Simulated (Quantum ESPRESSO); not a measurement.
# Bands by layer and vacuum level of bilayer GeS2, part 4 of 8

Wanted: the bands by layer, the work function or ionisation potential, and valence spectra of bilayer GeS2.

Quantum ESPRESSO 7.5; DFT, PBEsol, plane waves, ultrasoft GBRV pseudopotentials, scalar-relativistic.

So far, gap on the k-mesh (eV): step 2 (the crystal that the slab is cut from) 1.04.

## Step 6: Projected DOS and spectra

projwfc.x splits the states by atom and shell, which the spectra need, since each shell has its own cross section.

Input file projwfc.in:

```
&projwfc
  prefix = 'pes'
  outdir = './tmp'
  filpdos = 'pes'
  ngauss = 0
  degauss = 0.00882
  DeltaE = 0.05
  Emin = -29.88
  Emax = 12.12
/
```

Run with:

```console
$ OMP_NUM_THREADS=1 mpirun -n 8 projwfc.x -in projwfc.in > projwfc.out
```

The log of the run:

```text
[banner, memory and clock lines left out]
Program PROJWFC v.7.5 starts

          URL

     ./tmp/pes.save/

     IMPORTANT: XC functional enforced from input :
     Exchange-correlation= PBESOL
                           (   1   4  10   8   0   0   0)
     Any further DFT definition will be discarded
     Please, verify this is what you really want

     negative rho (up, down):  5.691E-05 0.000E+00

     Gaussian broadening (read from input): ngauss,degauss=   0    0.008820

     Calling projwave ....
     one sub-group per band group will be used

     linear algebra parallelized on   4 procs

  Problem Sizes
  natomwfc =           34
  nx       =           17
  nbnd     =           35
  nkstot   =           25
  npwx     =         1052
  nkb      =          108

     Atomic states used for projection
     (read from pseudopotential files):

     state #   1: atom   1 (S  ), wfc  1 (l=0 m= 1)
     state #   2: atom   1 (S  ), wfc  2 (l=1 m= 1)
     state #   3: atom   1 (S  ), wfc  2 (l=1 m= 2)
     state #   4: atom   1 (S  ), wfc  2 (l=1 m= 3)
     state #   5: atom   2 (Ge ), wfc  1 (l=2 m= 1)
     state #   6: atom   2 (Ge ), wfc  1 (l=2 m= 2)
     state #   7: atom   2 (Ge ), wfc  1 (l=2 m= 3)
     state #   8: atom   2 (Ge ), wfc  1 (l=2 m= 4)
     state #   9: atom   2 (Ge ), wfc  1 (l=2 m= 5)
     state #  10: atom   2 (Ge ), wfc  2 (l=0 m= 1)
     state #  11: atom   2 (Ge ), wfc  3 (l=1 m= 1)
     state #  12: atom   2 (Ge ), wfc  3 (l=1 m= 2)
     state #  13: atom   2 (Ge ), wfc  3 (l=1 m= 3)
     state #  14: atom   3 (S  ), wfc  1 (l=0 m= 1)
     state #  15: atom   3 (S  ), wfc  2 (l=1 m= 1)
     state #  16: atom   3 (S  ), wfc  2 (l=1 m= 2)
     state #  17: atom   3 (S  ), wfc  2 (l=1 m= 3)
     state #  18: atom   4 (S  ), wfc  1 (l=0 m= 1)
     state #  19: atom   4 (S  ), wfc  2 (l=1 m= 1)
     state #  20: atom   4 (S  ), wfc  2 (l=1 m= 2)
     state #  21: atom   4 (S  ), wfc  2 (l=1 m= 3)
     state #  22: atom   5 (Ge ), wfc  1 (l=2 m= 1)
     state #  23: atom   5 (Ge ), wfc  1 (l=2 m= 2)
     state #  24: atom   5 (Ge ), wfc  1 (l=2 m= 3)
     state #  25: atom   5 (Ge ), wfc  1 (l=2 m= 4)
     state #  26: atom   5 (Ge ), wfc  1 (l=2 m= 5)
     state #  27: atom   5 (Ge ), wfc  2 (l=0 m= 1)
     state #  28: atom   5 (Ge ), wfc  3 (l=1 m= 1)
     state #  29: atom   5 (Ge ), wfc  3 (l=1 m= 2)
     state #  30: atom   5 (Ge ), wfc  3 (l=1 m= 3)
     state #  31: atom   6 (S  ), wfc  1 (l=0 m= 1)
     state #  32: atom   6 (S  ), wfc  2 (l=1 m= 1)
     state #  33: atom   6 (S  ), wfc  2 (l=1 m= 2)
     state #  34: atom   6 (S  ), wfc  2 (l=1 m= 3)

 k =   0.0000000000  0.0000000000  0.0000000000
==== e(   1) =   -25.52678 eV ====
     psi = 0.498*[#   8]+0.498*[#  25]
    |psi|^2 = 1.000
==== e(   2) =   -25.52675 eV ====
     psi = 0.498*[#   8]+0.498*[#  25]
    |psi|^2 = 1.000
==== e(   3) =   -25.51425 eV ====
     psi = 0.499*[#   7]+0.499*[#  24]
    |psi|^2 = 1.000
==== e(   4) =   -25.51423 eV ====
     psi = 0.499*[#   7]+0.499*[#  24]
    |psi|^2 = 1.000
==== e(   5) =   -25.51419 eV ====
     psi = 0.499*[#   6]+0.499*[#  23]
    |psi|^2 = 1.000
==== e(   6) =   -25.51415 eV ====
     psi = 0.499*[#   6]+0.499*[#  23]
    |psi|^2 = 1.000
==== e(   7) =   -25.49111 eV ====
     psi = 0.500*[#   5]+0.500*[#  22]
    |psi|^2 = 1.000
==== e(   8) =   -25.49101 eV ====
     psi = 0.500*[#   5]+0.500*[#  22]
    |psi|^2 = 1.000
==== e(   9) =   -25.44597 eV ====
     psi = 0.500*[#   9]+0.500*[#  26]
    |psi|^2 = 1.000
==== e(  10) =   -25.44596 eV ====
     psi = 0.500*[#   9]+0.500*[#  26]
    |psi|^2 = 1.000
==== e(  11) =   -15.37375 eV ====
     psi = 0.179*[#  10]+0.179*[#  27]+0.177*[#  14]+0.177*[#  18]+0.122*[#   1]
          +0.122*[#  31]+0.013*[#   2]+0.013*[#  32]+0.005*[#  15]+0.005*[#  19]
          +0.003*[#  11]+0.003*[#  28]
    |psi|^2 = 0.996
==== e(  12) =   -15.17325 eV ====
     psi = 0.180*[#  10]+0.180*[#  27]+0.154*[#   1]+0.154*[#  31]+0.124*[#  14]
          +0.124*[#  18]+0.025*[#  15]+0.025*[#  19]+0.014*[#   2]+0.014*[#  32]
          +0.001*[#  11]+0.001*[#  28]
    |psi|^2 = 0.995
==== e(  13) =   -13.36925 eV ====
     psi = 0.200*[#   1]+0.200*[#  31]+0.152*[#  14]+0.152*[#  18]+0.140*[#  11]
          +0.140*[#  28]+0.002*[#  10]+0.002*[#  27]+0.001*[#  15]+0.001*[#  19]
          +0.001*[#   2]+0.001*[#  32]
    |psi|^2 = 0.996
==== e(  14) =   -12.96885 eV ====
     psi = 0.196*[#  14]+0.196*[#  18]+0.174*[#   1]+0.174*[#  31]+0.121*[#  11]
          +0.121*[#  28]+0.005*[#  15]+0.005*[#  19]+0.001*[#   8]+0.001*[#  25]

    |psi|^2 = 0.996
==== e(  15) =    -6.99562 eV ====
     psi = 0.170*[#  15]+0.170*[#  19]+0.105*[#  10]+0.105*[#  27]+0.086*[#   1]
          +0.086*[#  31]+0.081*[#   2]+0.081*[#  32]+0.055*[#  14]+0.055*[#  18]

    |psi|^2 = 0.992
==== e(  16) =    -6.19597 eV ====
     psi = 0.134*[#   2]+0.134*[#  32]+0.117*[#  10]+0.117*[#  27]+0.107*[#  14]
          +0.107*[#  18]+0.082*[#   1]+0.082*[#  31]+0.055*[#  15]+0.055*[#  19]

    |psi|^2 = 0.991
[...]
psi = 0.320*[#  16]+0.320*[#  20]+0.145*[#  12]+0.145*[#  29]+0.030*[#   3]
          +0.030*[#  33]
[...]
psi = 0.281*[#   4]+0.281*[#  34]+0.160*[#  13]+0.160*[#  30]+0.053*[#  17]
          +0.053*[#  21]
[...]
psi = 0.301*[#   4]+0.301*[#  34]+0.160*[#  13]+0.160*[#  30]+0.034*[#  17]
          +0.034*[#  21]
[...]
psi = 0.280*[#  16]+0.280*[#  20]+0.169*[#  12]+0.169*[#  29]+0.045*[#   3]
          +0.045*[#  33]
[...]
psi = 0.247*[#   2]+0.247*[#  32]+0.231*[#  15]+0.231*[#  19]+0.006*[#   1]
          +0.006*[#  31]+0.004*[#  10]+0.004*[#  27]+0.003*[#  14]+0.003*[#  18]

[...]
psi = 0.253*[#   2]+0.253*[#  32]+0.197*[#  15]+0.197*[#  19]+0.024*[#  14]
          +0.024*[#  18]+0.010*[#  10]+0.010*[#  27]+0.007*[#  11]+0.007*[#  28]

[...]
psi = 0.393*[#  17]+0.393*[#  21]+0.099*[#   4]+0.099*[#  34]+0.004*[#  13]
          +0.004*[#  30]
[...]
psi = 0.397*[#   3]+0.397*[#  33]+0.081*[#  16]+0.081*[#  20]+0.019*[#  12]
          +0.019*[#  29]
[...]
psi = 0.393*[#   3]+0.393*[#  33]+0.095*[#  16]+0.095*[#  20]+0.007*[#  12]
          +0.007*[#  29]
[...]
psi = 0.390*[#  17]+0.390*[#  21]+0.088*[#   4]+0.088*[#  34]+0.016*[#  13]
          +0.016*[#  30]
[...]
+0.082*[#  19]+0.034*[#  14]+0.034*[#  18]+0.019*[#   1]+0.019*[#  31]

[...]
+0.031*[#  32]+0.030*[#  10]+0.030*[#  27]+0.021*[#  14]+0.021*[#  18]
          +0.010*[#  15]+0.010*[#  19]
[...]
+0.011*[#  18]+0.001*[#  10]+0.001*[#  27]
[...]
+0.005*[#  10]+0.005*[#  27]+0.005*[#   2]+0.005*[#  32]
[...]
+0.011*[#  27]+0.005*[#  17]+0.005*[#  21]
[...]
+0.014*[#  11]+0.014*[#  28]+0.010*[#  15]+0.010*[#  19]
[...]
+0.004*[#  10]+0.004*[#  27]+0.003*[#   4]+0.003*[#  34]
[...]
+0.010*[#  18]+0.003*[#   1]+0.003*[#  31]
[...]
+0.010*[#  19]+0.003*[#  14]+0.003*[#  18]
[...]
k =   0.0000000000 -0.5000000000  0.0000000000
[...]
psi = 0.498*[#   7]+0.498*[#  24]+0.001*[#   1]+0.001*[#  31]
[...]
psi = 0.498*[#   7]+0.498*[#  24]+0.001*[#   1]+0.001*[#  31]
[...]
psi = 0.398*[#   8]+0.398*[#  25]+0.101*[#   5]+0.101*[#  22]
[...]
psi = 0.398*[#   8]+0.398*[#  25]+0.101*[#   5]+0.101*[#  22]
[...]
psi = 0.399*[#   5]+0.399*[#  22]+0.101*[#   8]+0.101*[#  25]
[...]
psi = 0.399*[#   5]+0.399*[#  22]+0.101*[#   8]+0.101*[#  25]
[...]
+0.002*[#  17]+0.002*[#  21]
[...]
+0.002*[#  17]+0.002*[#  21]
[...]
+0.003*[#  17]+0.003*[#  21]
[...]
+0.003*[#  17]+0.003*[#  21]
[...]
+0.012*[#   4]+0.012*[#  34]+0.006*[#  11]+0.006*[#  28]
[...]
+0.012*[#   4]+0.012*[#  34]+0.006*[#  11]+0.006*[#  28]
[...]
psi = 0.359*[#  16]+0.359*[#  20]+0.135*[#  12]+0.135*[#  29]
[...]
psi = 0.359*[#  16]+0.359*[#  20]+0.135*[#  12]+0.135*[#  29]
[...]
+0.002*[#  13]+0.002*[#  30]
[...]
+0.002*[#  13]+0.002*[#  30]
[...]
psi = 0.330*[#  12]+0.330*[#  29]+0.128*[#  16]+0.128*[#  20]
[...]
psi = 0.330*[#  12]+0.330*[#  29]+0.128*[#  16]+0.128*[#  20]
[...]
+0.002*[#  11]+0.002*[#  28]
[...]
k =   0.1250000000  0.1250000000  0.0000000000
[...]
k =   0.1250000000  0.2500000000  0.0000000000
[...]
k =   0.1250000000  0.3750000000  0.0000000000
[...]
k =   0.1250000000 -0.5000000000  0.0000000000
[...]
psi = 0.498*[#   7]+0.498*[#  24]+0.001*[#   1]+0.001*[#  31]
[...]
psi = 0.498*[#   7]+0.498*[#  24]+0.001*[#   1]+0.001*[#  31]
[...]
psi = 0.389*[#   5]+0.389*[#  22]+0.110*[#   8]+0.110*[#  25]
[...]
psi = 0.389*[#   5]+0.389*[#  22]+0.110*[#   8]+0.110*[#  25]
[...]
k =   0.2500000000  0.2500000000  0.0000000000
[...]
k =   0.2500000000  0.3750000000  0.0000000000
[...]
[... cut ...]
*[#  20]+0.152*[#   4]
[...]
+0.003*[#  21]+0.003*[#  27]
[...]
+0.003*[#  21]+0.003*[#  27]
[...]
k =   0.1250000000  0.0000000000  0.0000000000
[...]
psi = 0.382*[#   8]+0.382*[#  25]+0.116*[#   6]+0.116*[#  23]
[...]
psi = 0.382*[#   8]+0.382*[#  25]+0.116*[#   6]+0.116*[#  23]
[...]
psi = 0.499*[#   7]+0.499*[#  24]
[...]
psi = 0.499*[#   7]+0.499*[#  24]
[...]
psi = 0.497*[#   5]+0.497*[#  22]+0.001*[#   8]+0.001*[#  25]
[...]
psi = 0.500*[#   9]+0.500*[#  26]
[...]
psi = 0.500*[#   9]+0.500*[#  26]
[...]
+0.001*[#   2]+0.001*[#  15]+0.001*[#  19]+0.001*[#  32]
[...]
+0.001*[#   8]+0.001*[#  25]
[...]
+0.008*[#  16]+0.008*[#  20]
[...]
+0.005*[#  28]+0.001*[#   3]+0.001*[#  33]
[...]
+0.008*[#  29]+0.008*[#  31]
[...]
+0.021*[#  14]+0.021*[#  18]+0.006*[#  11]+0.006*[#  28]
[...]
+0.002*[#   1]+0.002*[#  31]
[...]
+0.003*[#  12]+0.003*[#  29]+0.003*[#  14]+0.003*[#  18]
[...]
+0.003*[#  29]+0.001*[#   3]+0.001*[#  33]
[...]
+0.005*[#  11]+0.005*[#  28]+0.001*[#  10]+0.001*[#  27]
[...]
+0.002*[#  10]+0.002*[#  27]
[...]
+0.001*[#   1]+0.001*[#  31]
[...]
k =   0.2500000000  0.0000000000  0.0000000000
[...]
psi = 0.402*[#   6]+0.402*[#  23]+0.096*[#   8]+0.096*[#  25]
[...]
psi = 0.402*[#   6]+0.402*[#  23]+0.095*[#   8]+0.095*[#  25]
[...]
psi = 0.499*[#   7]+0.499*[#  24]
[...]
psi = 0.499*[#   7]+0.499*[#  24]
[...]
psi = 0.500*[#   9]+0.500*[#  26]
[...]
psi = 0.500*[#   9]+0.500*[#  26]
[...]
+0.006*[#  28]+0.001*[#   3]+0.001*[#  33]
[...]
+0.001*[#   2]+0.001*[#  32]+0.001*[#  16]+0.001*[#  20]
[...]
+0.015*[#  19]+0.002*[#   3]+0.002*[#  33]
[...]
+0.017*[#  29]+0.002*[#   3]+0.002*[#  33]
[...]
+0.024*[#  28]+0.003*[#  10]+0.003*[#  27]
[...]
+0.007*[#  27]+0.006*[#   1]+0.006*[#  31]
[...]
+0.005*[#  29]
[...]
+0.002*[#  28]
[...]
+0.001*[#   1]+0.001*[#  31]+0.001*[#  12]+0.001*[#  29]
[...]
+0.004*[#  30]
[...]
==== e(  26) =    -0.47550 eV ====
     psi = 0.434*[#  17]+0.434*[#  21]+0.051*[#   4]+0.051*[#  34]+0.009*[#  13]
          +0.009*[#  30]
    |psi|^2 = 0.988
==== e(  27) =     1.06978 eV ====
     psi = 0.150*[#  10]+0.150*[#  27]+0.139*[#   2]+0.139*[#  32]+0.080*[#  11]
          +0.080*[#  28]+0.053*[#   1]+0.053*[#  31]+0.024*[#  15]+0.024*[#  19]
          +0.021*[#  16]+0.021*[#  20]+0.002*[#  12]+0.002*[#  29]
    |psi|^2 = 0.941
==== e(  28) =     1.42258 eV ====
     psi = 0.125*[#  10]+0.125*[#  27]+0.116*[#  11]+0.116*[#  28]+0.105*[#   2]
          +0.105*[#  32]+0.063*[#   1]+0.063*[#  31]+0.036*[#  15]+0.036*[#  19]
          +0.013*[#  16]+0.013*[#  20]+0.002*[#  14]+0.002*[#  18]
    |psi|^2 = 0.919
==== e(  29) =     3.34749 eV ====
     psi = 0.170*[#  11]+0.170*[#  28]+0.130*[#  16]+0.130*[#  20]+0.037*[#  10]
          +0.037*[#  27]+0.014*[#   1]+0.014*[#  31]+0.011*[#   3]+0.011*[#  33]
          +0.011*[#  14]+0.011*[#  18]+0.010*[#  12]+0.010*[#  29]+0.008*[#   2]
          +0.008*[#  32]
    |psi|^2 = 0.787
==== e(  30) =     3.86707 eV ====
     psi = 0.158*[#  16]+0.158*[#  20]+0.089*[#  11]+0.089*[#  28]+0.051*[#  12]
          +0.051*[#  29]+0.050*[#  10]+0.050*[#  27]+0.028*[#   3]+0.028*[#  33]
          +0.010*[#   2]+0.010*[#  32]+0.005*[#   1]+0.005*[#  31]+0.002*[#  15]
          +0.002*[#  19]
    |psi|^2 = 0.787
==== e(  31) =     4.47033 eV ====
     psi = 0.210*[#  12]+0.210*[#  29]+0.075*[#  14]+0.075*[#  18]+0.053*[#  11]
          +0.053*[#  28]+0.050*[#   3]+0.050*[#  33]+0.048*[#  15]+0.048*[#  19]
          +0.009*[#  10]+0.009*[#  27]+0.007*[#   2]+0.007*[#  32]+0.001*[#  16]
          +0.001*[#  20]+0.001*[#   1]+0.001*[#  31]
    |psi|^2 = 0.910
==== e(  32) =     4.97198 eV ====
     psi = 0.309*[#  13]+0.309*[#  30]+0.115*[#   4]+0.115*[#  34]+0.040*[#  17]
          +0.040*[#  21]
    |psi|^2 = 0.926
==== e(  33) =     5.06599 eV ====
     psi = 0.316*[#  13]+0.316*[#  30]+0.119*[#   4]+0.119*[#  34]+0.034*[#  17]
          +0.034*[#  21]
    |psi|^2 = 0.939
```

Run time: 1.7 s. Hardware: 8 MPI ranks of Arm Neoverse N1, shared host; 13 s of CPU time.

This step gave:

```yaml
zero_of_energy: valence-band maximum
gap_from_the_dos_mesh: 1.208 eV
share_of_occupied_states_in_no_projected_shell: 0.0054 of the occupied states in the window
```

The DOS has structure finer than the step of the table below, so its rows give means over 2 eV, whole bins alone (the curve runs from -25.4 to 5.27 eV). Peaks (eV: height): total -25.0: 81.9; S 3p -3.7: 5.04, -3.1: 4.68, -1.9: 5.56, -0.4: 4.6; S 3s -13.7: 1.75, -12.4: 7.18; Ge 4p -12.4: 1.92, 3.8: 1.78, 4.3: 3.01, 4.9: 2.96; Ge 4s -13.7: 0.753, -9.1: 0.575, -8.1: 1.08, 2.3: 1.58.

The DOS by E, zero at the valence-band maximum; means over each step; values in states/eV/cell:

```tsv
E (eV)	total	S 3p	S 3s	Ge 4p	Ge 4s	Ge 3d
-24	2.97	0.00193	0.00147	1.9e-4	2.5e-5	2.97
-22	0	0	0	0	0	0
-20	0	0	0	0	0	0
-18	0	0	0	0	0	0
-16	0.00703	2.7e-4	0.00416	1.1e-4	0.00246	0
-14	1.69	0.107	0.984	0.153	0.433	0.00156
-12	2.31	0.0338	1.76	0.466	0.0385	0.00583
-10	0.141	0.0516	0.0104	0.00220	0.0754	0
-8	1.42	0.510	0.268	0.124	0.500	7.0e-4
-6	1.04	0.538	0.143	0.216	0.127	4.1e-4
-4	3.99	2.70	0.232	0.980	0.0368	0.00226
-2	3.88	3.47	0.0892	0.252	0.0138	0.00252
0	1.53	1.48	0.00649	0.0200	0.00113	7.2e-4
2	2.19	0.998	0.127	0.301	0.601	4.3e-4
4	3.48	1.02	0.169	1.59	0.0817	7.2e-4
```

Sums over each group's atoms; a table of it gives point samples, which can step over narrow peaks. Table of DOS of the group by E, zero at the valence-band maximum; 7 of 12 lines; values in states/eV:

```tsv
E (eV)	other layers: S 3p	layer 1: S 3p	layer 3: S 3p	other layers: S 3s	layer 2: Ge 4p	other layers: Ge 4p	layer 1: S 3s
-25	0.0196	0.00975	0.00987	0.0163	0.00196	0.00196	0.00812
-24	0	0	0	0	0	0	0
-23	0	0	0	0	0	0	0
-22	0	0	0	0	0	0	0
-21	0	0	0	0	0	0	0
-20	0	0	0	0	0	0	0
-19	0	0	0	0	0	0	0
-18	0	0	0	0	0	0	0
-17	0	0	0	0	0	0	0
-16	0	0	0	0	0	0	0
-15	0.00430	0.00280	0.00150	0.0625	0.00217	0.00217	0.0256
-14	0.0531	0.0253	0.0278	0.454	0.0770	0.0770	0.197
-13	0.0327	0.0161	0.0166	0.509	0.131	0.131	0.272
-12	0.00497	0.00306	0.00190	0.371	0.0844	0.0844	0.230
-11	0	0	0	0	0	0	0
-10	0	0	0	0	0	0	0
-9	0.0935	0.0455	0.0480	0.0264	0.00532	0.00532	0.0136
-8	0.388	0.189	0.199	0.196	0.116	0.116	0.0989
-7	0.225	0.101	0.124	0.164	0.0400	0.0400	0.0835
-6	0.0708	0.0444	0.0264	0.0684	0.00347	0.00347	0.0305
-5	1.04	0.332	0.706	0.0610	0.540	0.540	0.0336
-4	1.33	0.632	0.694	0.133	0.539	0.539	0.0503
-3	2.09	1.32	0.772	0.105	0.470	0.470	0.0817
-2	2.35	1.24	1.11	0.0596	0.1000	0.1000	0.0123
-1	1.63	0.803	0.823	0.0212	0.0259	0.0259	0.00526
0	0.654	0.332	0.322	3.2e-5	0.00622	0.00622	1.0e-5
1	0.00437	0.00276	0.00161	0.00105	6.5e-6	6.5e-6	3.8e-4
2	0.711	0.325	0.385	0.0642	0.196	0.196	0.0256
3	0.231	0.112	0.120	0.0761	0.351	0.351	0.0371
4	0.626	0.383	0.244	0.0938	0.901	0.901	0.0507
5	0.595	0.310	0.285	0.132	1.20	1.20	0.0729
```

Simulated valence spectra by photon energy, shown to 13 eV, since a deeper line would dwarf them at some energies; the 100 % can be that line's tail at the edge; this run's widths, added to any smearing of the DOS itself: Gaussian 0.2 eV, Lorentzian 0.05 eV plus 0.03 an eV of depth. Table of intensity by binding energy, zero at the valence-band maximum; values in % of the maximum within 13 eV:

```tsv
binding energy (eV)	21.2 eV	100 eV	1486.7 eV	2984.3 eV	5950 eV
-1	0.813	1.00	0.452	0.281	0.210
0	28.0	27.8	6.86	3.35	1.67
1	63.8	62.2	16.5	8.60	4.76
2	87.4	86.8	24.3	13.8	8.66
3	98.5	99.3	33.1	21.6	15.4
4	67.9	59.1	29.0	21.0	16.2
5	45.0	34.5	20.1	14.7	11.4
6	5.94	9.29	7.79	7.71	8.29
7	10.2	18.3	18.0	18.9	21.4
8	15.9	25.1	25.7	27.5	31.8
9	5.78	10.3	11.2	12.4	14.8
10	0.802	2.84	3.05	2.96	3.15
11	0.321	4.33	4.92	4.72	4.73
12	-	38.4	45.1	44.9	44.8
```

Maxima picked by a test of local sharpness, so broad peaks and shoulders can be missing; peaks within 0.45 eV of a curve's cut are left out. Valence peaks, by row, the first 40 of 47 rows:

```tsv
photon energy (eV)	binding energy (eV)	height (% of the maximum within 13 eV)	main shell	its share (%)
21.2	8.159	17.37	S 3p	85.49
21.2	7.159	10.34	S 3p	89.21
21.2	4.809	49.31	S 3p	76.59
21.2	3.709	91.41	S 3p	82.36
21.2	3.009	99.06	S 3p	88.78
21.2	1.859	100	S 3p	97.41
21.2	1.109	66.69	S 3p	98.83
21.2	0.4586	83.8	S 3p	99.07
100	13.56	33.54	S 3s	81.98
100	12.41	82.56	S 3s	95.24
100	8.159	27.5	S 3p	52.13
100	6.909	18.36	S 3p	48.05
100	4.759	41.91	S 3p	85.85
100	3.709	78.57	S 3p	90.07
100	3.009	100	S 3p	92.25
100	1.859	98.49	S 3p	97.61
100	1.109	65.17	S 3p	98.3
100	0.4586	84.95	S 3p	99.15
1487	13.61	43.95	S 3s	73.69
1487	12.41	100	S 3s	89.85
1487	8.159	28.35	Ge 4s	46.36
1487	7.109	18.13	S 3s	43.08
1487	4.809	22.02	S 3p	40.56
1487	3.709	37	S 3p	48.38
1487	3.109	33.98	S 3p	55.46
1487	1.859	27.8	S 3p	80.62
1487	1.109	17.35	S 3p	88.34
1487	0.5086	20	S 3p	93.4
2984	13.66	46.29	S 3s	70.86
2984	12.41	100	S 3s	91.21
2984	8.159	30.52	Ge 4s	57.28
2984	7.159	19.14	Ge 4s	49.86
2984	4.809	16.28	Ge 4p	38.34
2984	3.759	26.3	Ge 4p	33.07
2984	3.109	22.71	S 3p	38.43
2984	1.859	15.72	S 3p	66.55
2984	1.159	9.078	S 3p	78.56
2984	0.5086	9.838	S 3p	88.27
5950	13.66	49.99	S 3s	66.54
5950	12.41	100	S 3s	92.34
```

(Continued in part 5 of 8.)

[Logs are printed without paths, hosts, clocks, repeated set-up lines and the standing remarks that a program may print on its own settings, such as how far it seeks lower states.]

[Hosts, paths, dates, database ids (printed as entryN), source tags and the programs' standing remarks are cut or masked in the printed files.]

[Maps of the electrostatic potential energy from the unnamed code leave out the sawtooth potential of an applied field or a dipole correction, so their vacuum need not be flat; work functions include it.]
